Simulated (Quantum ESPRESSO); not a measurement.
## Magnetic state of TbN from several starts

Does TbN prefer parallel or opposed moments, or none?

Program: Quantum ESPRESSO 7.5. Level of theory: PBE with U = 3.6 eV on Tb f (atomic projectors); plane waves with SSSP 1.3 efficiency PBE potentials, no spin-orbit coupling. Results are calculated unless marked as measured.

### 1. The structure

It takes space group Fm-3m (No. 225, cubic). Conventional cell: a = 4.933 Å, b = 4.933 Å, c = 4.933 Å, α = 90.00°, β = 90.00°, γ = 90.00°. Tb has 6 N at 2.47 Å nearest. Nearest to N lie 6 Tb at 2.47 Å. Farther neighbours and most contacts between anions are not listed.

The cell comes from the Crystallography Open Database.

### 2. Start 1: ferro +

The signs are those of the starting moments on the seeded atoms, the atoms that are given a moment.

Contents of pw.in:

```
&CONTROL
  calculation = 'scf'
  prefix = 'pwscf'
  outdir = './tmp'
  pseudo_dir = './pseudo'
  disk_io = 'nowf'
/
&SYSTEM
  ibrav = 0
  celldm(1) = 8
  nat = 2
  ntyp = 2
  ecutwfc = 60
  ecutrho = 480
  nbnd = 22
  occupations = 'smearing'
  smearing = 'fd'
  degauss = 0.00999582
  nspin = 2
  starting_magnetization(1) = 0.3158
  starting_magnetization(2) = 0
/
&ELECTRONS
  conv_thr = 4d-09
  electron_maxstep = 150
  mixing_beta = 0.3
/
ATOMIC_SPECIES
Tb    158.9254 Tb.paw.z_19.atompaw.wentzcovitch.v1.2.upf
N      14.0070 N.pbe-n-radius_5.UPF
CELL_PARAMETERS alat
   0.0000000000000    0.5826261857987    0.5826261857987
   0.5826261857987    0.0000000000000    0.5826261857987
   0.5826261857987    0.5826261857987    0.0000000000000
ATOMIC_POSITIONS crystal
Tb      0.0000000000    0.0000000000    0.0000000000
N       0.5000000000    0.5000000000    0.5000000000
K_POINTS automatic
8 8 8 0 0 0
HUBBARD {atomic}
U Tb-4f 3.6000
```

Run with:

```bash
$ OMP_NUM_THREADS=1 mpirun -n 2 pw.x -nk 2 -in pw.in > pw.out
```

What it wrote:

```text
Program PWSCF v.7.5 starts

     file Tb.paw.z_19.atompaw.wentzcovitch.v1.2.upf: wavefunction(s)  6S 0P 5D 0D 4F 0F renormalized
     Message from routine setup:
     using ibrav=0 with symmetry is DISCOURAGED, use correct ibrav instead

     K-points division:     npool     =       2
     Subspace diagonalization in iterative solution of the eigenvalue problem:

     G-vector sticks info
     --------------------
     sticks:   dense  smooth     PW     G-vecs:    dense   smooth      PW
     Sum        1417     721    211                35845    12675    2109

     Using Slab Decomposition

     bravais-lattice index     =            0
     lattice parameter (alat)  =       8.0000  a.u.
     unit-cell volume          =     202.5210 (a.u.)^3
     number of atoms/cell      =            2
     number of atomic types    =            2
     number of electrons       =        24.00
     number of Kohn-Sham states=           22
     kinetic-energy cutoff     =      60.0000  Ry
     charge density cutoff     =     480.0000  Ry
     scf convergence threshold =      4.0E-09
     mixing beta               =       0.3000
     number of iterations used =            8  plain     mixing
     Exchange-correlation= PBE
                           (   1   4   3   4   0   0   0)
     Hubbard projectors: atomic
     Hubbard parameters of DFT+U (Dudarev formulation) in eV:
     U(Tb-4f) =  3.6000

     Internal variables: lda_plus_u =T, lda_plus_u_kind = 0

     Internal variables: orbital_resolved =F, hub_pot_fix =F, apply_U = F

     celldm(1)=   8.000000  celldm(2)=   0.000000  celldm(3)=   0.000000
     celldm(4)=   0.000000  celldm(5)=   0.000000  celldm(6)=   0.000000

     crystal axes: (cart. coord. in units of alat)
               a(1) = (   0.000000   0.582626   0.582626 )
               a(2) = (   0.582626   0.000000   0.582626 )
               a(3) = (   0.582626   0.582626   0.000000 )

     reciprocal axes: (cart. coord. in units 2 pi/alat)
               b(1) = ( -0.858183  0.858183  0.858183 )
               b(2) = (  0.858183 -0.858183  0.858183 )
               b(3) = (  0.858183  0.858183 -0.858183 )

     PseudoPot. # 1 for Tb read from file:
     Tb.paw.z_19.atompaw.wentzcovitch.v1.2.upf
     Pseudo is Projector augmented-wave + core cor, Zval = 19.0
     Generated using ATOMPAW code
     Shape of augmentation charge: BESSEL
     Using radial grid of 1111 points,  8 beta functions with:
                l(1) =   0
                l(2) =   0
                l(3) =   1
                l(4) =   1
                l(5) =   2
                l(6) =   2
                l(7) =   3
                l(8) =   3
     Q(r) pseudized with 0 coefficients

     PseudoPot. # 2 for N  read from file:
     N.pbe-n-radius_5.UPF
     Pseudo is Ultrasoft + core correction, Zval =  5.0
     Generated using "atomic" code by A. Dal Corso  v.5.1
     Using radial grid of 1085 points,  4 beta functions with:
                l(1) =   0
                l(2) =   0
                l(3) =   1
                l(4) =   1
     Q(r) pseudized with 0 coefficients

     atomic species   valence    mass     pseudopotential
     Tb               19.00   158.92540     Tb( 1.00)
     N                 5.00    14.00700     N ( 1.00)

     Starting magnetic structure
     atomic species   magnetization
     Tb              0.316
     N               0.000

     48 Sym. Ops., with inversion, found

   Cartesian axes

     site n.     atom                  positions (alat units)
         1        Tb     tau(   1) = (   0.0000000   0.0000000   0.0000000  )
         2        N      tau(   2) = (   0.5826262   0.5826262   0.5826262  )

     number of k points=    29  Fermi-Dirac smearing, width (Ry)=  0.0100
                       cart. coord. in units 2pi/alat
        k(    1) = (   0.0000000   0.0000000   0.0000000), wk =   0.0019531
        k(    2) = (   0.1072729   0.1072729  -0.1072729), wk =   0.0156250
        k(    3) = (   0.2145458   0.2145458  -0.2145458), wk =   0.0156250
        k(    4) = (   0.3218187   0.3218187  -0.3218187), wk =   0.0156250
        k(    5) = (  -0.4290916  -0.4290916   0.4290916), wk =   0.0078125
        [... 24 further k-points ...]

     Dense  grid:    35845 G-vectors     FFT dimensions: (  45,  45,  45)

     Smooth grid:    12675 G-vectors     FFT dimensions: (  36,  36,  36)

     Generating pointlists ...
     new r_m :   0.2403 (alat units)  1.9227 (a.u.) for type    1
     new r_m :   0.2403 (alat units)  1.9227 (a.u.) for type    2

     Initial potential from superposition of free atoms

     starting charge      23.9956, renormalised to      24.0000

     STARTING HUBBARD OCCUPATIONS:

     =================== HUBBARD OCCUPATIONS ===================
     ------------------------ ATOM    1 ------------------------
     Tr[ns(  1)] (up, down, total) =   7.00000  1.00000  8.00000
     Atomic magnetic moment for atom   1 =   6.00000
     [... lines left out ...]
     Number of occupied Hubbard levels =    8.0000

     Atomic wfc used for Hubbard projectors are NOT orthogonalized

     Starting wfcs are   36 randomized atomic wfcs
     Checking if some PAW data can be deallocated...

     Self-consistent Calculation

     iteration #  1     ecut=    60.00 Ry     beta= 0.30
     Davidson diagonalization with overlap
     ethr =  1.00E-02,  avg # of iterations =  5.9

     =================== HUBBARD OCCUPATIONS ===================
     ------------------------ ATOM    1 ------------------------
     Tr[ns(  1)] (up, down, total) =   6.99278  0.60374  7.59652
     Atomic magnetic moment for atom   1 =   6.38905
     [... lines left out ...]
     Number of occupied Hubbard levels =    7.5965

     total energy              =    -748.74348479 Ry
     estimated scf accuracy    <       1.19326415 Ry

     total magnetization       =     6.67 Bohr mag/cell
     absolute magnetization    =     6.83 Bohr mag/cell

     iteration #  2     ecut=    60.00 Ry     beta= 0.30
     Davidson diagonalization with overlap
     ethr =  4.97E-03,  avg # of iterations =  1.6

     total energy              =    -748.48863894 Ry
     estimated scf accuracy    <       2.50202222 Ry

     total magnetization       =     5.08 Bohr mag/cell
     absolute magnetization    =     5.08 Bohr mag/cell

     iteration #  3     ecut=    60.00 Ry     beta= 0.30
     Davidson diagonalization with overlap
     ethr =  4.97E-03,  avg # of iterations =  1.0

     total energy              =    -749.06073299 Ry
     estimated scf accuracy    <       0.58707252 Ry

     total magnetization       =     6.86 Bohr mag/cell
     absolute magnetization    =     7.01 Bohr mag/cell

     [... further iterations left out ...]

     iteration # 13     ecut=    60.00 Ry     beta= 0.30
     Davidson diagonalization with overlap
     ethr =  2.19E-08,  avg # of iterations =  1.9

     total energy              =    -749.11845416 Ry
     estimated scf accuracy    <       0.00000026 Ry

     total magnetization       =     6.15 Bohr mag/cell
     absolute magnetization    =     6.19 Bohr mag/cell

     iteration # 14     ecut=    60.00 Ry     beta= 0.30
     Davidson diagonalization with overlap
     ethr =  1.09E-09,  avg # of iterations =  3.9

     total energy              =    -749.11845489 Ry
     estimated scf accuracy    <       0.00000034 Ry

     total magnetization       =     6.15 Bohr mag/cell
     absolute magnetization    =     6.18 Bohr mag/cell

     iteration # 15     ecut=    60.00 Ry     beta= 0.30
     Davidson diagonalization with overlap
     ethr =  1.09E-09,  avg # of iterations =  1.0

     total energy              =    -749.11845489 Ry
     estimated scf accuracy    <       0.00000006 Ry

     total magnetization       =     6.15 Bohr mag/cell
     absolute magnetization    =     6.18 Bohr mag/cell

     iteration # 16     ecut=    60.00 Ry     beta= 0.30
     Davidson diagonalization with overlap
     ethr =  2.68E-10,  avg # of iterations =  1.1

     Magnetic moment per site  (integrated on atomic sphere of radius R)
     atom   1 (R=0.240)  charge= 15.4143  magn=  6.0756
     atom   2 (R=0.240)  charge=  5.2836  magn= -0.0159

     End of self-consistent calculation

     =================== HUBBARD OCCUPATIONS ===================
     ------------------------ ATOM    1 ------------------------
     Tr[ns(  1)] (up, down, total) =   6.99907  0.96267  7.96173
     Atomic magnetic moment for atom   1 =   6.03640
     [... lines left out ...]
     Number of occupied Hubbard levels =    7.9617

     [... lines left out ...]
     the Fermi energy is    15.8638 ev

!    total energy              =    -749.11845494 Ry
     estimated scf accuracy    <          1.6E-09 Ry
     smearing contrib. (-TS)   =      -0.01772987 Ry
     internal energy E=F+TS    =    -749.10072508 Ry

     The total energy is F=E-TS. E is the sum of the following terms:
     one-electron contribution =    -100.29335207 Ry
     hartree contribution      =      68.43048943 Ry
     xc contribution           =     -31.32278646 Ry
     ewald contribution        =    -212.05771137 Ry
     Hubbard energy            =       0.09807121 Ry
     one-center paw contrib.   =    -473.95543582 Ry

     total magnetization       =     6.15 Bohr mag/cell
     absolute magnetization    =     6.18 Bohr mag/cell

     convergence has been achieved in  16 iterations

=------------------------------------------------------------------------------=
   JOB DONE.
=------------------------------------------------------------------------------=
```

It took 51 s on 2 MPI ranks of Arm Neoverse V2, shared host; peak memory 0.52 GiB.

Spin moment in the atom's sphere by atom:

```
atom  spin moment in the atom's sphere (μB)
 Tb1                                   6.08
  N2                                  -0.02
```

This step gave:

- smearing term TS: 0.2412 eV
- magnetization: 6.146 μB
- absolute magnetization: 6.183 μB
- final state: ferromagnetic

### 3. Run 2, typed as antiferro q=(0,1/2,1/2) +−

This order needs a doubled cell of 4 atoms. The wavevector q is in fractions of the reciprocal vectors of the crystal's primitive cell, as the cells of these inputs are built from it; moments change sign between cells as cos(2π q·R).

Contents of pw.in:

```
&CONTROL
  calculation = 'scf'
  prefix = 'pwscf'
  outdir = './tmp'
  pseudo_dir = './pseudo'
  disk_io = 'nowf'
/
&SYSTEM
  ibrav = 0
  celldm(1) = 8
  nat = 4
  ntyp = 3
  ecutwfc = 60
  ecutrho = 480
  nbnd = 33
  occupations = 'smearing'
  smearing = 'fd'
  degauss = 0.00999582
  nspin = 2
  starting_magnetization(1) = 0.3158
  starting_magnetization(2) = -0.3158
  starting_magnetization(3) = 0
/
&ELECTRONS
  conv_thr = 8d-09
  electron_maxstep = 150
  mixing_beta = 0.3
/
ATOMIC_SPECIES
Tb1   158.9254 Tb.paw.z_19.atompaw.wentzcovitch.v1.2.upf
Tb2   158.9254 Tb.paw.z_19.atompaw.wentzcovitch.v1.2.upf
N      14.0070 N.pbe-n-radius_5.UPF
CELL_PARAMETERS alat
   0.0000000000000    0.5826261857987    0.5826261857987
   1.1652523715974    0.0000000000000    1.1652523715974
   1.1652523715974    0.5826261857987    0.5826261857987
ATOMIC_POSITIONS crystal
Tb1     0.0000000000    0.0000000000    0.0000000000
Tb2     0.0000000000    0.5000000000    0.0000000000
N       0.5000000000    0.0000000000    0.5000000000
N       0.5000000000    0.5000000000    0.5000000000
K_POINTS automatic
8 4 8 0 0 0
HUBBARD {atomic}
U Tb1-4f 3.6000
U Tb2-4f 3.6000
```

What it wrote:

```text
[banner, memory and clock lines left out]
Program PWSCF v.7.5 starts

     file Tb.paw.z_19.atompaw.wentzcovitch.v1.2.upf: wavefunction(s)  6S 0P 5D 0D 4F 0F renormalized
     file Tb.paw.z_19.atompaw.wentzcovitch.v1.2.upf: wavefunction(s)  6S 0P 5D 0D 4F 0F renormalized
     Message from routine setup:
     using ibrav=0 with symmetry is DISCOURAGED, use correct ibrav instead

     bravais-lattice index     =            0
     lattice parameter (alat)  =       8.0000  a.u.
     unit-cell volume          =     405.0419 (a.u.)^3
     number of atoms/cell      =            4
     number of atomic types    =            3
     number of electrons       =        48.00
     number of Kohn-Sham states=           33
     kinetic-energy cutoff     =      60.0000  Ry
     charge density cutoff     =     480.0000  Ry
     scf convergence threshold =      8.0E-09
     mixing beta               =       0.3000
     number of iterations used =            8  plain     mixing
     Exchange-correlation= PBE
                           (   1   4   3   4   0   0   0)
     Hubbard projectors: atomic
     Hubbard parameters of DFT+U (Dudarev formulation) in eV:
     U(Tb1-4f) =  3.6000
     U(Tb2-4f) =  3.6000

     Internal variables: lda_plus_u =T, lda_plus_u_kind = 0

     Internal variables: orbital_resolved =F, hub_pot_fix =F, apply_U = F

     celldm(1)=   8.000000  celldm(2)=   0.000000  celldm(3)=   0.000000
     celldm(4)=   0.000000  celldm(5)=   0.000000  celldm(6)=   0.000000

     crystal axes: (cart. coord. in units of alat)
               a(1) = (   0.000000   0.582626   0.582626 )
               a(2) = (   1.165252   0.000000   1.165252 )
               a(3) = (   1.165252   0.582626   0.582626 )

     reciprocal axes: (cart. coord. in units 2 pi/alat)
               b(1) = ( -0.858183  0.858183  0.858183 )
               b(2) = (  0.000000 -0.858183  0.858183 )
               b(3) = (  0.858183  0.858183 -0.858183 )

     PseudoPot. # 1 for Tb read from file:
     Tb.paw.z_19.atompaw.wentzcovitch.v1.2.upf
     Pseudo is Projector augmented-wave + core cor, Zval = 19.0

     PseudoPot. # 2 for Tb read from file:
     Tb.paw.z_19.atompaw.wentzcovitch.v1.2.upf
     Pseudo is Projector augmented-wave + core cor, Zval = 19.0

     PseudoPot. # 3 for N  read from file:
     N.pbe-n-radius_5.UPF
     Pseudo is Ultrasoft + core correction, Zval =  5.0

     atomic species   valence    mass     pseudopotential
     Tb1              19.00   158.92540     Tb( 1.00)
     Tb2              19.00   158.92540     Tb( 1.00)
     N                 5.00    14.00700     N ( 1.00)

     Starting magnetic structure
     atomic species   magnetization
     Tb1             0.316
     Tb2            -0.316
     N               0.000

     16 Sym. Ops., with inversion, found

   Cartesian axes

     site n.     atom                  positions (alat units)
         1        Tb1    tau(   1) = (   0.0000000   0.0000000   0.0000000  )
         2        Tb2    tau(   2) = (   0.5826262   0.0000000   0.5826262  )
         3        N      tau(   3) = (   0.5826262   0.5826262   0.5826262  )
         4        N      tau(   4) = (   1.1652524   0.5826262   1.1652524  )

     number of k points=    39  Fermi-Dirac smearing, width (Ry)=  0.0100
                       cart. coord. in units 2pi/alat
        k(    1) = (   0.0000000   0.0000000   0.0000000), wk =   0.0039062
        k(    2) = (   0.1072729   0.1072729  -0.1072729), wk =   0.0312500
        k(    3) = (   0.2145458   0.2145458  -0.2145458), wk =   0.0312500
        k(    4) = (   0.3218187   0.3218187  -0.3218187), wk =   0.0312500
        k(    5) = (  -0.4290916  -0.4290916   0.4290916), wk =   0.0078125
        [... 34 further k-points ...]

     Dense  grid:    71817 G-vectors     FFT dimensions: (  45,  96,  80)

     Smooth grid:    25361 G-vectors     FFT dimensions: (  36,  72,  60)

     Generating pointlists ...
     new r_m :   0.2403 (alat units)  1.9227 (a.u.) for type    1
     new r_m :   0.2403 (alat units)  1.9227 (a.u.) for type    2
     new r_m :   0.2403 (alat units)  1.9227 (a.u.) for type    3

     Initial potential from superposition of free atoms

     starting charge      47.9911, renormalised to      48.0000

     STARTING HUBBARD OCCUPATIONS:

     =================== HUBBARD OCCUPATIONS ===================
     ------------------------ ATOM    1 ------------------------
     Tr[ns(  1)] (up, down, total) =   7.00000  1.00000  8.00000
     Atomic magnetic moment for atom   1 =   6.00000
     [... lines left out ...]
     ------------------------ ATOM    2 ------------------------
     Tr[ns(  2)] (up, down, total) =   1.00000  7.00000  8.00000
     Atomic magnetic moment for atom   2 =  -6.00000
     [... lines left out ...]
     Number of occupied Hubbard levels =   16.0000

     Atomic wfc used for Hubbard projectors are NOT orthogonalized

     Starting wfcs are   72 randomized atomic wfcs
     Checking if some PAW data can be deallocated...

     Self-consistent Calculation

     iteration #  1     ecut=    60.00 Ry     beta= 0.30
     Davidson diagonalization with overlap
     ethr =  1.00E-02,  avg # of iterations =  1.7

     =================== HUBBARD OCCUPATIONS ===================
     ------------------------ ATOM    1 ------------------------
     Tr[ns(  1)] (up, down, total) =   6.99398  0.87646  7.87044
     Atomic magnetic moment for atom   1 =   6.11752
     [... lines left out ...]
     ------------------------ ATOM    2 ------------------------
     Tr[ns(  2)] (up, down, total) =   0.30530  6.99338  7.29868
     Atomic magnetic moment for atom   2 =  -6.68808
     [... lines left out ...]
     Number of occupied Hubbard levels =   15.1691

     total energy              =   -1497.40766766 Ry
     estimated scf accuracy    <       2.55630287 Ry

     total magnetization       =    -0.59 Bohr mag/cell
     absolute magnetization    =    13.37 Bohr mag/cell

     iteration #  2     ecut=    60.00 Ry     beta= 0.30
     Davidson diagonalization with overlap
     ethr =  5.33E-03,  avg # of iterations =  2.6

     total energy              =   -1495.34688372 Ry
     estimated scf accuracy    <      29.74144311 Ry

     total magnetization       =     6.57 Bohr mag/cell
     absolute magnetization    =     7.85 Bohr mag/cell

     [... further iterations left out ...]

     iteration # 47     ecut=    60.00 Ry     beta= 0.30
     Davidson diagonalization with overlap
     ethr =  4.44E-11,  avg # of iterations =  2.0

     total energy              =   -1498.29187559 Ry
     estimated scf accuracy    <          8.2E-09 Ry

     total magnetization       =    -0.16 Bohr mag/cell
     absolute magnetization    =    12.35 Bohr mag/cell

     iteration # 48     ecut=    60.00 Ry     beta= 0.30
     Davidson diagonalization with overlap
     ethr =  1.72E-11,  avg # of iterations =  4.4

     Magnetic moment per site  (integrated on atomic sphere of radius R)
     atom   1 (R=0.240)  charge= 15.4603  magn=  5.9535
     atom   2 (R=0.240)  charge= 15.4072  magn= -6.0981
     atom   3 (R=0.240)  charge=  5.2821  magn= -0.0015
     atom   4 (R=0.240)  charge=  5.2930  magn= -0.0553

     End of self-consistent calculation

     =================== HUBBARD OCCUPATIONS ===================
     ------------------------ ATOM    1 ------------------------
     Tr[ns(  1)] (up, down, total) =   6.99675  1.05277  8.04952
     Atomic magnetic moment for atom   1 =   5.94399
     [... lines left out ...]
     ------------------------ ATOM    2 ------------------------
     Tr[ns(  2)] (up, down, total) =   0.94807  6.99902  7.94709
     Atomic magnetic moment for atom   2 =  -6.05096
     [... lines left out ...]
     Number of occupied Hubbard levels =   15.9966

     [... lines left out ...]
     the Fermi energy is    15.7244 ev

!    total energy              =   -1498.29187559 Ry
     estimated scf accuracy    <          7.3E-09 Ry
     smearing contrib. (-TS)   =      -0.01960627 Ry
     internal energy E=F+TS    =   -1498.27226932 Ry

     The total energy is F=E-TS. E is the sum of the following terms:
     one-electron contribution =    -201.11366254 Ry
     hartree contribution      =     137.36129324 Ry
     xc contribution           =     -62.68338831 Ry
     ewald contribution        =    -424.11542274 Ry
     Hubbard energy            =       0.10977894 Ry
     one-center paw contrib.   =    -947.83086790 Ry

     total magnetization       =    -0.16 Bohr mag/cell
     absolute magnetization    =    12.35 Bohr mag/cell

     convergence has been achieved in  48 iterations
```

It took 11 min on 2 MPI ranks; peak memory 1.1 GiB; 22 min of CPU time.

Spin moment in the atom's sphere by atom:

```
atom  spin moment in the atom's sphere (μB)
 Tb1                                   5.95
 Tb2                                  -6.10
  N3                                   0.00
  N4                                  -0.06
```

Read from the output:

* smearing term TS: 0.2668 eV
* magnetization: -0.16 μB
* absolute magnetization: 12.35 μB
* final state: antiferromagnetic

(Part 1 of 2 ends here.)

[Logs and program files are shortened in this print: banners, set-up blocks, solver, clock and traceback lines can be left out without a mark of their own.]

[Logs are printed without paths, hosts, clocks, repeated set-up lines and the standing remarks that a program may print on its own settings, such as how far it seeks lower states.]

[Hosts, paths, dates, database ids (printed as entryN), source tags and the programs' standing remarks are cut or masked in the printed files.]

[Where a cell is said to come from a database of computed structures, the database is the Materials Project.]
